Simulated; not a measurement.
# A Hubbard U under G0W0: GaS (P6_3/mmc)

How do the start's gap and the G0W0 gap of GaS (P6_3/mmc) follow the U on Ga d?

Main program and level: unnamed code; G0W0 on a series of starts, plane waves, PAW.

**Experimental background.**

- Gap 3.05 eV: direct gap; 77 K; bulk crystal (earlier work) (quoted in “Vapor-liquid-solid growth of highly-mismatched semiconductor nanowires with high-fidelity van der Waals layer stacking”, 2022, arxiv:2211.03366).

- Gap 2.58 eV: indirect gap from Tauc plot; optical absorption, Tauc plot; 300 K; bulk crystal (layered crystal grown by chemical vapour transport with I2) (“Photoelectric Properties of GaS1−xSex (0 ≤ x ≤ 1) Layered Crystals”, 2024, pmc:11054839).

- Gap 2.52 eV: optical gap from photocurrent edge; photoconductivity spectroscopy; bulk crystal (thick flake, 300-350 nm, on Au electrodes) (“Growth and Liquid-Phase Exfoliation of GaSe1−xSx Crystals”, 2022, pmc:9605154).

Most raw output is cut from this account.

## (1) Starting point

Symmetry: P6_3/mmc, No. 194, hexagonal system. The conventional cell has a = 3.585 Å, b = 3.585 Å, c = 15.500 Å, α = 90.00°, β = 90.00°, γ = 120.00°. Nearest to Ga lie 3 S at 2.34 Å and 1 Ga at 2.48 Å. Nearest to S lie 3 Ga at 2.34 Å. Farther neighbours and most contacts between anions are not listed.

The cell and positions come from the Crystallography Open Database and are kept as given unless a step says otherwise. The default PAW set here is soft_2. Its files were made with PBE.

## (2) Start PBE

Now the one-shot GW correction: screening in the RPA, then the self-energy of the levels asked for.

This step: G0W0 on PBE, plane waves, PAW.

File input.yaml:

```yaml
crystal:
  lattice:
    - [3.585, 0.0, 0.0]
    - [-1.7925, 3.1047010726, 0.0]
    - [0.0, 0.0, 15.5]
  atoms:
    - { symbol: Ga, position: [0.3333333333, 0.6666666667, 0.17] }
    - { symbol: Ga, position: [0.6666666667, 0.3333333333, 0.67] }
    - { symbol: Ga, position: [0.3333333333, 0.6666666667, 0.33] }
    - { symbol: Ga, position: [0.6666666667, 0.3333333333, 0.83] }
    - { symbol: S, position: [0.3333333333, 0.6666666667, 0.6] }
    - { symbol: S, position: [0.6666666667, 0.3333333333, 0.1] }
    - { symbol: S, position: [0.3333333333, 0.6666666667, 0.9] }
    - { symbol: S, position: [0.6666666667, 0.3333333333, 0.4] }
kpoints:
  mp_grid: { grid: [6, 6, 2] }
hamiltonian:
  xc: pbe
scf:
  occupations: { method: fixed }
gw:
  n_empty_bands: 719
  ecut_chi: 150.0
  qp_bands: [v2, c2]
  qp_kpoints: band_edges
  screening: { model: contour_deformation }
```

The run is started by

```console
$ dft run input.yaml --threads 3 --pin off --max-ram 92160MiB --backend cuda --events-out ev --progress --plain --runs-dir out --devices 1 --max-vram 13GiB  # rebuilt from the run's record
```

It took 2 min on 1 × NVIDIA H100 80GB HBM3 (shared by 6 runs) with 3 threads of AMD EPYC 7R13 (Zen 3), shared host; peak memory 2.9 GiB; 3.1 min of CPU time.

Numbers from this step:

- bands summed: 757
- RPA ε∞ on this mesh (eigenvalues): 5.328, 6.815, 6.815
- plane waves in the screening matrix: 739
- q-points in the mesh: 72
- G0W0 gap on the mesh: 2.415 eV
- k of the valence top: 0, 0, 0
- k of the conduction bottom: 0, -0.5, 0
- starting gap on the mesh: 1.576 eV
- Z at the valence top: 0.7644
- Z at the conduction bottom: 0.7942
- least direct G0W0 gap on the computed points: 2.720 eV

The gap on the mesh goes from 1.58 eV to 2.41 eV, a correction of +0.84 eV. Between the two edge states, bare exchange in place of the xc potential would open the gap by 5.72 eV, and correlation takes back 4.89 eV.

## (3) Start PBE+U(Ga-d,1)

A Hubbard term shifts the chosen shell in the start, and with it the screening and the orbitals.

This step: G0W0 on PBE+U, plane waves, PAW.

Changes to input.yaml since step 2:

```diff
@@ -18,2 +18,3 @@
   xc: pbe
+  hubbard: { sites: [{ species: Ga, l: d, u_eff: 1.0 }] }
 scf:
```

Elapsed: 98 s, on 1 × NVIDIA H100 80GB HBM3 (shared by 6 runs) with 3 threads; peak memory 3 GiB.

Numbers from this step:

* bands summed: 757
* RPA ε∞ on this mesh (eigenvalues): 5.325, 6.809, 6.809
* plane waves in the screening matrix: 739
* q-points in the mesh: 72
* G0W0 gap on the mesh: 2.415 eV
* k of the valence top: 0, 0, 0
* k of the conduction bottom: 0, -0.5, 0
* starting gap on the mesh: 1.575 eV
* Z at the valence top: 0.7644
* Z at the conduction bottom: 0.7943
* least direct G0W0 gap on the computed points: 2.723 eV

Against the run with 6×6×2 mesh, 719 empty bands, screening to 150 eV on PBE, the gap moves by +0.0002 eV.

## (4) Start PBE+U(Ga-d,5)

Changes to input.yaml since step 3:

```diff
@@ -18,3 +18,3 @@
   xc: pbe
-  hubbard: { sites: [{ species: Ga, l: d, u_eff: 1.0 }] }
+  hubbard: { sites: [{ species: Ga, l: d, u_eff: 5.0 }] }
 scf:
```

The job ended after 95 s (1 × NVIDIA H100 80GB HBM3 (shared by 6 runs) with 3 threads; peak memory 3 GiB).

This step gave:

```yaml
bands_summed: 757
rpa_eps_infinity_on_this_mesh_eigenvalues: 5.315, 6.788, 6.788
plane_waves_in_the_screening_matrix: 739
g0w0_gap_on_the_mesh: 2.416 eV
k_of_the_valence_top: 0, 0, 0
k_of_the_conduction_bottom: 0, -0.5, 0
starting_gap_on_the_mesh: 1.574 eV
least_direct_g0w0_gap_on_the_computed_points: 2.732 eV
```

Against the run with 6×6×2 mesh, 719 empty bands, screening to 150 eV on PBE+U(Ga-d,1), the gap moves by +0.001 eV.

## (5) Start PBE+U(Ga-d,10)

Changes to input.yaml since step 4:

```diff
@@ -18,3 +18,3 @@
   xc: pbe
-  hubbard: { sites: [{ species: Ga, l: d, u_eff: 5.0 }] }
+  hubbard: { sites: [{ species: Ga, l: d, u_eff: 10.0 }] }
 scf:
```

Run time: 1.7 min. Hardware: 1 × NVIDIA H100 80GB HBM3 (shared by 6 runs) with 3 threads; peak memory 3 GiB.

This step gave:

| Item | Value |
| --- | --- |
| bands summed | 757 |
| RPA ε∞ on this mesh (eigenvalues) | 5.305, 6.767, 6.767 |
| plane waves in the screening matrix | 739 |
| G0W0 gap on the mesh | 2.417 eV |
| k of the valence top | 0, 0, 0 |
| k of the conduction bottom | 0, -0.5, 0 |
| starting gap on the mesh | 1.572 eV |
| least direct G0W0 gap on the computed points | 2.744 eV |

Against the run with 6×6×2 mesh, 719 empty bands, screening to 150 eV on PBE+U(Ga-d,5), the gap moves by +0.001 eV.

## (6) The series

All with 6×6×2 mesh, 719 empty bands, screening to 150 eV. Times are wall times on 1 × NVIDIA H100 80GB HBM3 (shared by 6 runs) with 3 threads of AMD EPYC 7R13 (Zen 3), shared host, good to a factor of about two.

```csv
U on Ga d (eV),starting gap (eV),G0W0 gap (eV),shift (eV),mean RPA ε∞,time
0,1.58,2.41,+0.84,6.32,2 min
1,1.58,2.42,+0.84,6.31,98 s
5,1.57,2.42,+0.84,6.30,95 s
10,1.57,2.42,+0.84,6.28,1.7 min
```

## (7) What came out

```yaml
pbe: start 1.58 eV, G0W0 2.41 eV
pbe_u_ga_d_1: start 1.58 eV, G0W0 2.42 eV
pbe_u_ga_d_5: start 1.57 eV, G0W0 2.42 eV
pbe_u_ga_d_10: start 1.57 eV, G0W0 2.42 eV
known_limits: not at the basis limit; no spin-orbit coupling
```

What this shows: From 0 to 10 eV the starting gap changes by −0.004 eV and the G0W0 gap by +0.002 eV, while the mean ε∞ goes from 6.32 to 6.28. The correction stays positive over the whole series, so no start here reproduces itself. Against experiment, by G0W0@PBE: the direct gap of 2.72 eV lies −0.33 eV from the measured 3.05 eV (direct, 77 K, quoted 2022); the gap of 2.41 eV lies −0.17 eV from the measured 2.58 eV (indirect, 300 K, 2024); the gap of 2.41 eV lies −0.11 eV from the measured 2.52 eV (optical, 2022). An exciton line or allowed optical edge lies below the quasiparticle gap by the binding energy; a forbidden edge can push the onset above it. The fundamental gap at the top of the series is 2.42 eV. These are gaps on a coarse mesh. The calculation has static nuclei and no excitons; a measured gap holds zero-point and thermal motion, which mostly lowers it. Bands and cutoff are finite, so the gap is not at the basis limit. The miss can reach some tenths of an eV and take either sign; the mesh is an error of its own. The many-body steps are scalar-relativistic: spin-orbit coupling is not in them.

[Paths, hosts, dates, memory and timing lines, banners, echoed tables and standing remarks are left out of the program output.]

[Logs are printed without paths, hosts, clocks, repeated set-up lines and the standing remarks that a program may print on its own settings, such as how far it seeks lower states.]

[Runs of the session that timed out or met a known fault of the program may be left out.]

[Cells called generated may have been cut or substituted from an entry of the Crystallography Open Database or the Materials Project.]

[Hosts, paths, dates, database ids (printed as entryN), source tags and the programs' standing remarks are cut or masked in the printed files.]
